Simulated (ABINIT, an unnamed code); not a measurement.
**How the form of the self-energy moves the gap of AlP (F-43m)**

How much does the gap of AlP (F-43m) depend on the approximation to the self-energy?

Calculated with ABINIT 10.8.3; PBE and many-body steps on it, plane waves.

**1. The starting structure**

The structure is cubic, space group F-43m (No. 216). The conventional cell has a = 5.473 Å, b = 5.473 Å, c = 5.473 Å, α = 90.00°, β = 90.00°, γ = 90.00°. Nearest to Al lie 4 P at 2.37 Å. Nearest to P lie 4 Al at 2.37 Å. Farther neighbours are not listed.

The cell and positions are those that the Materials Project relaxed with its own functionals (PBE, PBE+U or r2SCAN), kept fixed.

**2. Empty states on the mesh, 6×6×6 mesh, 756 bands**

This step: ABINIT 10.8.3; DFT, PBE, plane waves, norm-conserving pseudopotentials.

The sums over transitions need many empty states on a uniform mesh; this step solves for them.

run.abi

```
acell 3*1.0 Angstrom
rprim 
  -0.000000000000 2.736483713000 2.736483713000
  2.736483713000 -0.000000000000 2.736483713000
  2.736483713000 2.736483713000 -0.000000000000
ntypat 2
znucl 13 15
natom 2
typat 1 2
xred 
  0.000000000000 0.000000000000 0.000000000000
  0.750000000000 0.750000000000 0.750000000000
pp_dirpath "pseudos"
pseudos "Al.upf, P.upf"
ecut 18
ngkpt 6 6 6
nshiftk 1
shiftk 0 0 0
kptopt 1
chksymbreak 0
irdden 1
istwfk *1
nband 756
prtvol 0
optdriver 6
gwr_task "HDIAGO"
paral_kgb 0
occopt 1
indata_prefix "in"
outdata_prefix "out"
tmpdata_prefix "tmp"
```

Started as:

```sh
$ OMP_NUM_THREADS=1 mpirun -n 8 abinit run.abi > log
```

What it wrote:

```text
.Version 10.8.3 of ABINIT. v10.8.2 released Aug 2026.

 Symmetries : space group F-4 3 m (#216); Bravais cF (face-center cubic)
[... echo of the input left out ...]
== DATASET  1 ==================================================================
-   mpi_nproc: 8, omp_nthreads: 1 (-1 if OMP is not activated)

--- !DatasetInfo
iteration_state: {dtset: 1, }
dimensions: {natom: 2, nkpt: 16, mband: 756, nsppol: 1, nspinor: 1, nspden: 1, mpw: 1018, }
cutoff_energies: {ecut:  18.0, pawecutdg:  -1.0, }
[...]
Indirect band gap semiconductor
 Fundamental gap:     1.587 (eV)
   VBM:     3.774 (eV) at k: [ 0.0000E+00,  0.0000E+00,  0.0000E+00]
   CBM:     5.362 (eV) at k: [ 5.0000E-01,  5.0000E-01,  0.0000E+00]
 Direct gap:         3.223 (eV) at k: [ 0.0000E+00,  0.0000E+00,  0.0000E+00]

== END DATASET(S) ==============================================================
================================================================================

 -outvars: echo values of variables after computation  --------
           etotal      0.0000000000E+00
            nband         756
             nkpt          16
          spgroup         216
 [... the other variables as echoed above ...]

 Calculation completed.
```

The job ended after 5.8 s (8 MPI ranks of Arm Neoverse V2, shared host; peak memory 0.95 GiB; 45 s of CPU time).

Numbers from this step:

| Item | Value |
| --- | --- |
| gap | 1.587 eV |
| k of the valence top | 0, 0, 0 |
| k of the conduction bottom | 0.5, 0.5, 0 |
| least direct gap | 3.223 eV |
| k points computed | 16 |
| lowest point of the top converged band, above the valence top | 383.3628 eV |

On this mesh the gap is 1.587 eV.

The density comes from a self-consistent run that is not shown.

**3. Screening, 6×6×6 mesh, 307 bands, screening to 283 eV**

The RPA dielectric matrix is built and inverted for each q.

This step: RPA screening on PBE, plane waves, norm-conserving pseudopotentials.

run.abi, as its differences from that of step 2:

```diff
@@ -20,10 +20,11 @@
 chksymbreak 0
-irdden 1
 istwfk *1
-nband 756
-prtvol 0
-optdriver 6
-gwr_task "HDIAGO"
-paral_kgb 0
 occopt 1
+irdwfk 1
+optdriver 3
+nband 307
+ecuteps 10.4
+inclvkb 2
+awtr 1
+symchi 1
 indata_prefix "in"
```

What it wrote:

```text
.Version 10.8.3 of ABINIT. v10.8.2 released Aug 2026.

 Symmetries : space group F-4 3 m (#216); Bravais cF (face-center cubic)
[... echo of the input left out ...]
== DATASET  1 ==================================================================
-   mpi_nproc: 8, omp_nthreads: 1 (-1 if OMP is not activated)

--- !DatasetInfo
iteration_state: {dtset: 1, }
dimensions: {natom: 2, nkpt: 16, mband: 307, nsppol: 1, nspinor: 1, nspden: 1, mpw: 1018, }
cutoff_energies: {ecut:  18.0, pawecutdg:  -1.0, }
electrons: {nelect:   8.00000000E+00, charge:   0.00000000E+00, occopt:   1.00000000E+00, tsmear:   1.00000000E-02, }

 SCREENING: Calculation of the susceptibility and dielectric matrices

 Based on a program developped by R.W. Godby, V. Olevano, G. Onida, and L. Reining.
 Incorporated in ABINIT by V. Olevano, G.-M. Rignanese, and M. Torrent.
.Using double precision arithmetic ; gwpc =  8

[... cell and pseudopotentials left out ...]
--------------------------------------------------------------------------------

 ==== K-mesh for the wavefunctions ====
 Number of points in the irreducible wedge :    16
[... list of points left out ...]
 Together with 24 symmetry operations and time-reversal symmetry
 yields   216 points in the full Brillouin Zone.

 ==== Q-mesh for the screening function ====
 Number of points in the irreducible wedge :    16
[... list of points left out ...]
 Together with 24 symmetry operations and time-reversal symmetry
 yields   216 points in the full Brillouin Zone.

 setmesh: FFT mesh size selected  =    25x   25x   25
          total number of points  =        15625

 vcoul_init : cutoff-mode = AUXILIARY_FUNCTION
 q-points for optical limit:   1
     1)      0.000010    0.000020    0.000030

- screening: taking advantage of time-reversal symmetry
- Maximum band index for partially occupied states nbvw = 4
- Remaining bands to be divided among processors   nbcw = 303
- Number of bands treated by each node ~37

 Number of electrons calculated from density =    8.0000; Expected =    8.0000
 average of density, n =  0.028926
 r_s =    2.0209
 omega_plasma =   16.4058 [eV]

 calculating chi0 at frequencies [eV] :
  1    0.000000E+00    0.000000E+00
  2    0.000000E+00    1.640582E+01

--------------------------------------------------------------------------------
  q-point number  1        q = ( 0.000000, 0.000000, 0.000000) [r.l.u.]
--------------------------------------------------------------------------------
[... chi0 elements left out ...]
 For q-point:  0.000010 0.000020 0.000030
  dielectric constant =   8.3297
  dielectric constant without local fields =   9.5864

  Average fulfillment of the sum rule on Im[epsilon] for q-point    1 :     94.76  [%]
[... wings left out ...]
  q-point number  2        q = ( 0.166667, 0.000000, 0.000000) [r.l.u.]
--------------------------------------------------------------------------------
[... chi0 elements left out ...]
  Average fulfillment of the sum rule on Im[epsilon] for q-point    2 :     95.09  [%]

 [... 14 further q-points ...]
```

Wall time 2.6 min (8 MPI ranks); peak memory 2.6 GiB; 21 min of CPU time.

Numbers from this step:

```yaml
eps_infinity_with_local_fields_on_this_mesh_along_the_program_s_q_direction: 8.330
the_same_without_local_fields: 9.586
plasma_frequency: 16.41 eV
plane_waves_in_the_screening_matrix: 459
```

Local fields lower ε∞ by 13 %.

**4. G0W0, Godby-Needs plasmon pole**

The self-energy is evaluated for the states that the input lists, and the levels follow from it, in one-shot runs by the linearised quasiparticle equation.

This step: G0W0 on PBE, plane waves, norm-conserving pseudopotentials.

run.abi, as its differences from that of step 3:

```diff
@@ -23,8 +23,17 @@
 irdwfk 1
-optdriver 3
+optdriver 4
 nband 307
+gwcalctyp 0
+ecutsigx 18
+symsigma 1
+nkptgw 2
+kptgw 
+  0.0000000000 0.0000000000 0.0000000000
+  0.5000000000 0.5000000000 0.0000000000
+bdgw 
+  2 8
+  3 6
 ecuteps 10.4
-inclvkb 2
-awtr 1
-symchi 1
+irdscr 1
+ppmodel 1
 indata_prefix "in"
```

What it wrote:

```text
.Version 10.8.3 of ABINIT. v10.8.2 released Aug 2026.

 Symmetries : space group F-4 3 m (#216); Bravais cF (face-center cubic)
[... echo of the input left out ...]
== DATASET  1 ==================================================================
-   mpi_nproc: 8, omp_nthreads: 1 (-1 if OMP is not activated)

--- !DatasetInfo
iteration_state: {dtset: 1, }
dimensions: {natom: 2, nkpt: 16, mband: 307, nsppol: 1, nspinor: 1, nspden: 1, mpw: 1018, }
cutoff_energies: {ecut:  18.0, pawecutdg:  -1.0, }
electrons: {nelect:   8.00000000E+00, charge:   0.00000000E+00, occopt:   1.00000000E+00, tsmear:   1.00000000E-02, }

 SIGMA: Calculation of the GW corrections

 Based on a program developped by R.W. Godby, V. Olevano, G. Onida, and L. Reining.
 Incorporated in ABINIT by V. Olevano, G.-M. Rignanese, and M. Torrent.
.Using double precision arithmetic ; gwpc =  8

[... cell and pseudopotentials left out ...]
--------------------------------------------------------------------------------

 ==== K-mesh for the wavefunctions ====
 Number of points in the irreducible wedge :    16
[... list of points left out ...]
 Together with 24 symmetry operations and time-reversal symmetry
 yields   216 points in the full Brillouin Zone.

 ==== Q-mesh for screening function ====
 Number of points in the irreducible wedge :    16
[... list of points left out ...]
 Together with 24 symmetry operations and time-reversal symmetry
 yields   216 points in the full Brillouin Zone.

 vcoul_init : cutoff-mode = AUXILIARY_FUNCTION
 q-points for optical limit:   1
     1)      0.000010    0.000020    0.000030
 setmesh: FFT mesh size selected  =    27x   27x   27
          total number of points  =        19683

 Number of electrons calculated from density =    8.0000; Expected =    8.0000
 average of density, n =  0.028926
 r_s =    2.0209
 omega_plasma =   16.4058 [eV]

 === KS Band Gaps ===
  >>>> For spin  1
   Minimum direct gap =   3.2230 [eV], located at k-point      :   0.0000  0.0000  0.0000
   Fundamental gap    =   1.5875 [eV], Top of valence bands at :   0.0000  0.0000  0.0000
                                       Bottom of conduction at :   0.5000  0.5000  0.0000
 SIGMA fundamental parameters:
 PLASMON POLE MODEL  1
 number of plane-waves for SigmaX                  965
 number of plane-waves for SigmaC and W            459
 number of plane-waves for wavefunctions           965
 number of bands                                   307
 number of independent spin polarizations            1
 number of spinorial components                      1
 number of k-points in IBZ                          16
 number of q-points in IBZ                          16
 number of symmetry operations                      24
 number of k-points in BZ                          216
 number of q-points in BZ                          216
 number of frequencies for dSigma/dE                 9
 frequency step for dSigma/dE [eV]                0.25
 number of omega for Sigma on real axis              0
 max omega for Sigma on real axis  [eV]           0.00
 zcut for avoiding poles [eV]                     0.10

 EPSILON^-1 parameters (SCR file):
 dimension of the eps^-1 matrix on file            459
 dimension of the eps^-1 matrix used               459
 number of plane-waves for wavefunctions           965
 number of bands                                   307
 number of q-points in IBZ                          16
 number of frequencies                               2
 number of real frequencies                          1
 number of imag frequencies                          1

 matrix elements of self-energy operator (all in [eV])

 Perturbative Calculation

--- !SelfEnergy_ee
iteration_state: {dtset: 1, }
kpoint     : [   0.000,    0.000,    0.000, ]
spin       : 1
KS_gap     :    3.223
QP_gap     :    4.134
Delta_QP_KS:    0.911
data: !SigmaeeData |
     Band     E0 <VxcDFT>   SigX SigC(E0)      Z dSigC/dE  Sig(E)    E-E0       E
        2   3.774 -11.875 -14.037   1.061   0.764  -0.309 -12.716  -0.841   2.933
        3   3.774 -11.875 -14.037   1.061   0.764  -0.309 -12.716  -0.841   2.933
        4   3.774 -11.875 -14.037   1.061   0.764  -0.309 -12.716  -0.841   2.933
        5   6.997 -10.060  -5.680  -4.290   0.778  -0.285  -9.990   0.070   7.067
        6   8.322  -9.522  -4.977  -4.350   0.775  -0.290  -9.371   0.151   8.473
        7   8.322  -9.522  -4.977  -4.350   0.775  -0.290  -9.371   0.151   8.473
        8   8.322  -9.522  -4.977  -4.350   0.775  -0.290  -9.371   0.151   8.473

--- !SelfEnergy_ee
iteration_state: {dtset: 1, }
kpoint     : [   0.500,    0.500,    0.000, ]
spin       : 1
KS_gap     :    3.678
QP_gap     :    4.601
Delta_QP_KS:    0.923
data: !SigmaeeData |
     Band     E0 <VxcDFT>   SigX SigC(E0)      Z dSigC/dE  Sig(E)    E-E0       E
        3   1.684 -10.943 -13.997   1.823   0.753  -0.328 -11.870  -0.927   0.756
        4   1.684 -10.943 -13.997   1.823   0.753  -0.328 -11.870  -0.927   0.756
        5   5.362  -8.272  -4.607  -3.670   0.793  -0.261  -8.276  -0.004   5.358
        6   6.246  -8.990  -5.063  -3.788   0.789  -0.267  -8.881   0.109   6.355

== END DATASET(S) ==============================================================
================================================================================

 -outvars: echo values of variables after computation  --------
           etotal      0.0000000000E+00
            nband         307
             nkpt          16
          spgroup         216
 [... the other variables as echoed above ...]

 Calculation completed.
```

Wall time 77 s (8 MPI ranks); peak memory 3.5 GiB; 10 min of CPU time.

Numbers from this step:

```yaml
g0w0_gap_on_the_points_computed: 2.425 eV
starting_gap_on_the_mesh: 1.587 eV
k_of_the_valence_top: 0, 0, 0
k_of_the_conduction_bottom: 0.5, 0.5, 0
z_at_the_valence_top: 0.764
z_at_the_conduction_bottom: 0.793
least_direct_g0w0_gap_on_the_computed_points: 4.134 eV
```

The gap on the mesh goes from 1.59 eV to 2.42 eV, a correction of +0.84 eV.

[end of part 1 of 2]

[Paths, hosts, dates, memory and timing lines, banners, echoed tables and standing remarks are left out of the program output.]

[Logs are printed without paths, hosts, clocks, repeated set-up lines and the standing remarks that a program may print on its own settings, such as how far it seeks lower states.]

[Runs of the session that timed out or met a known fault of the program may be left out.]

[Hosts, paths, dates, database ids (printed as entryN), source tags and the programs' standing remarks are cut or masked in the printed files.]

[G0W0 gaps are taken among the corrected bands and points alone; a level outside them can change the order at an edge.]

[Where the unnamed code stands beside ABINIT at settings called matched, ABINIT's density can come from a denser mesh and the files from another edition; pairs whose starting gaps differed by over 0.03 eV were left out, so agreement reads better than it is.]
